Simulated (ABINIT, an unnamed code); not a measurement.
# RbCl (Pm-3m): Bethe-Salpeter spectra with ABINIT, part 2 of 2

Aim: the absorption spectrum of RbCl (Pm-3m) with electron-hole interaction, and what each part of the kernel does.

ABINIT 10.8.3.22 (patched build) and the unnamed code; LDA and many-body steps on it, plane waves. Known limits of the many-body steps: not at the basis limit; no spin-orbit coupling; coarse k mesh; bindings not settled in the k mesh.

So far. Step 13 (Empty states on the mesh, 4×4×4 mesh, 22 bands): On this mesh the gap is 4.802 eV.

## 14. Denser, shifted k mesh (4×4×4)

This step: Bethe-Salpeter equation on LDA with a scissors shift, plane waves, norm-conserving pseudopotentials.

File run.abi:

```
acell 3*1.0 Angstrom
rprim 
  3.935970510000 0.000000000000 0.000000000000
  0.000000000000 3.935970510000 0.000000000000
  0.000000000000 0.000000000000 3.935970510000
ntypat 2
znucl 37 17
natom 2
typat 1 2
xred 
  0.000000000000 0.000000000000 0.000000000000
  0.500000000000 0.500000000000 0.500000000000
pp_dirpath "pseudos"
pseudos "Rb.upf, Cl.upf"
ecut 24
ngkpt 4 4 4
nshiftk 1
shiftk 0.11 0.21 0.31
kptopt 3
chksymbreak 0
istwfk *1
occopt 1
irdwfk 1
optdriver 99
bs_calctype 1
mbpt_sciss 2.751 eV
bs_loband 6
nband 14
bs_exchange_term 1
bs_coulomb_term 21
bs_coupling 0
bs_algorithm 2
bs_freq_mesh 0 14 0.1 eV
zcut 0.15 eV
ecuteps 3
ecutwfn 12
inclvkb 2
mdf_epsinf 2.73
irdden 1
bs_haydock_niter 300
bs_haydock_tol -0.02 0
indata_prefix "in"
outdata_prefix "out"
tmpdata_prefix "tmp"
```

Command:

```
$ abinit run.abi > log
```

Hardware: 1 MPI rank of Arm Neoverse V1, shared host.

This step gave:

- direct gap of the transition levels: 7.638 eV
- transitions in the window: 1152
- Coulomb term of one mesh cell: 0.9514 eV

The ε₂ has structure finer than the step of the table below, so its rows give means over 0.5 eV, whole bins alone (the curve runs from 0 to 13.9 eV). Peaks (eV: height): BSE 6.70: 2.88, 8.00: 3.85, 8.60: 4.57, 10.50: 2.63, 11.50: 3.62; no electron-hole interaction 10.00: 4.23, 12.60: 4.38; Kohn-Sham, no shift 7.20: 4.24, 9.80: 4.35.

Mean over the three Cartesian directions of q; broadening 0.15 eV; transition window only. Limits: finite bands, cutoff and mesh; no spin-orbit coupling; coarse k mesh; exciton not shown settled in the k mesh. Table of ε₂ by photon energy; means over each step:

```
photon energy (eV)      BSE  no electron-hole interaction  Kohn-Sham, no shift
               0.5  0.00234                       0.00130              0.00333
               1.0  0.00480                       0.00263              0.00691
               1.5  0.00745                       0.00403               0.0109
               2.0   0.0105                       0.00557               0.0157
               2.5   0.0142                       0.00730               0.0219
               3.0   0.0188                       0.00930               0.0304
               3.5   0.0249                        0.0116               0.0436
               4.0   0.0335                        0.0145               0.0695
               4.5   0.0466                        0.0181                0.181
               5.0   0.0690                        0.0229                0.525
               5.5    0.116                        0.0295                0.632
               6.0    0.280                        0.0395                 1.07
               6.5     1.71                        0.0569                 2.18
               7.0     1.74                         0.101                 3.88
               7.5     2.66                         0.406                 3.81
               8.0     3.45                         0.519                 3.42
               8.5     3.65                         0.813                 2.80
               9.0     2.29                          1.51                 2.49
               9.5     1.85                          3.09                 3.37
              10.0     2.05                          4.06                 3.78
              10.5     2.34                          3.55                 2.24
              11.0     2.03                          3.18                 1.40
              11.5     3.40                          2.59                0.702
              12.0     2.23                          2.63                0.236
              12.5     1.42                          4.06                0.100
              13.0    0.985                          2.96               0.0605
              13.5    0.460                          1.72               0.0432
```

## 15. Window without empty bands

Changes to run.abi since step 14:

```diff
@@ -15,6 +15,6 @@
 ecut 24
-ngkpt 4 4 4
+ngkpt 2 2 2
 nshiftk 1
-shiftk 0.11 0.21 0.31
-kptopt 3
+shiftk 0 0 0
+kptopt 1
 chksymbreak 0
@@ -27,16 +27,13 @@
 bs_loband 6
-nband 14
+nband 8
 bs_exchange_term 1
-bs_coulomb_term 21
+bs_coulomb_term 11
 bs_coupling 0
-bs_algorithm 2
-bs_freq_mesh 0 14 0.1 eV
+bs_algorithm 1
+bs_freq_mesh 0 10 0.1 eV
 zcut 0.15 eV
-ecuteps 3
+ecuteps 3.6
 ecutwfn 12
 inclvkb 2
-mdf_epsinf 2.73
-irdden 1
-bs_haydock_niter 300
-bs_haydock_tol -0.02 0
+irdscr 1
 indata_prefix "in"
```

Command:

```
$ abinit run.abi > log
```

The run stopped with an error.

The program's words: BSp%nbnds cannot be smaller than homo while BSp%nbnds = 8 and Dtset%nelect =    16.00

The fault put into this input: window without empty bands.

## 16. The runs together

```
                                   run   mesh  transitions  broadening (eV)  direct gap (eV)  lowest state (eV)  binding (eV)  mesh cell's term (eV)  tallest peak (eV)  height
                              excitons  2×2×2           96             0.15            7.371              5.837         1.534                  1.682               5.80    10.5
            triplet (no exchange term)  2×2×2           72             0.15            7.371              5.720         1.651                  1.682                  -       -
                   beyond Tamm-Dancoff  2×2×2           72             0.15            7.371              5.840         1.531                  1.682               5.80    9.61
RPA with local fields (no direct term)  2×2×2           96             0.15            7.371                  -             -                      -               9.60    8.57
                       model screening  2×2×2           96             0.15            7.371                  -             -                  1.903               5.70    9.51
        denser, shifted k mesh (4×4×4)  4×4×4         1152             0.15            7.638                  -             -                  0.951               8.60    4.57
        denser, shifted k mesh (4×4×4)  4×4×4         1152             0.15            7.638                  -             -                  0.951               8.60    4.57
```

## 17. Outcome

```
excitons                               : lowest state 5.837 eV (not settled in the k mesh)
triplet (no exchange term)             : lowest state 5.720 eV (not settled in the k mesh)
beyond Tamm-Dancoff                    : lowest state 5.840 eV (not settled in the k mesh)
RPA with local fields (no direct term) : tallest peak 9.6 eV
model screening                        : tallest peak 5.7 eV
denser, shifted k mesh (4×4×4)         : tallest peak 8.6 eV
denser, shifted k mesh (4×4×4)         : tallest peak 8.6 eV
```

On the 2×2×2 mesh the lowest exciton lies at 5.837 eV, 1.534 eV below the direct gap; one cell of the mesh carries a screened Coulomb term of 1.68 eV, so this binding is not shown settled. Triplet (no exchange term), against «excitons (2×2×2)»: the lowest state moves by −0.117 eV (keys changed: nband, bs_exchange_term and bs_freq_mesh). Triplets are dark. Beyond Tamm-Dancoff, against «excitons (2×2×2)»: the lowest state stays within 0.01 eV (keys changed: nband, bs_coupling and bs_freq_mesh). RPA with local fields (no direct term), against «excitons (2×2×2)»: the tallest peak goes from 5.80 eV to 9.60 eV (keys changed: bs_coulomb_term, bs_algorithm, bs_haydock_niter and bs_haydock_tol). Model screening, against «excitons (2×2×2)»: the tallest peak goes from 5.80 eV to 5.70 eV (keys changed: bs_coulomb_term, bs_algorithm, irdscr, mdf_epsinf, irdden, bs_haydock_niter and bs_haydock_tol). Denser, shifted k mesh (4×4×4), against «model screening (2×2×2)»: the tallest peak goes from 5.70 eV to 8.60 eV (keys changed: ngkpt, shiftk, kptopt, nband, bs_freq_mesh, ecuteps and the band window). Denser, shifted k mesh (4×4×4), against «denser, shifted k mesh (4×4×4)»: the tallest peak stays. For «beyond Tamm-Dancoff» the program prints the energy to 0.01 eV alone, so further digits and smaller shifts mean nothing. A rigid shift treats all transitions alike. In the G0W0 table the openings from the upper filled bands to the empty bands at the same k run from +2.75 to +3.09 eV (median +2.98), where the shift is +2.75 eV, so peaks stand off by such differences. Lines within a few meV of each other can be one level split by numerical noise, or distinct levels. Screening is static and electronic alone, and only transitions inside the band window count. The 2×2×2 mesh is coarse for this cell, which bears on the long-range parts of exchange and screening. The many-body steps are scalar-relativistic: spin-orbit coupling is not in them.

[Paths, hosts, dates, memory and timing lines, banners, echoed tables and standing remarks are left out of the program output.]

[Logs are printed without paths, hosts, clocks, repeated set-up lines and the standing remarks that a program may print on its own settings, such as how far it seeks lower states.]

[Runs of the session that timed out or met a known fault of the program may be left out.]

[Hosts, paths, dates, database ids (printed as entryN), source tags and the programs' standing remarks are cut or masked in the printed files.]

[G0W0 gaps are taken among the corrected bands and points alone; a level outside them can change the order at an edge.]

[Where the unnamed code stands beside ABINIT at settings called matched, ABINIT's density can come from a denser mesh and the files from another edition; pairs whose starting gaps differed by over 0.03 eV were left out, so agreement reads better than it is.]
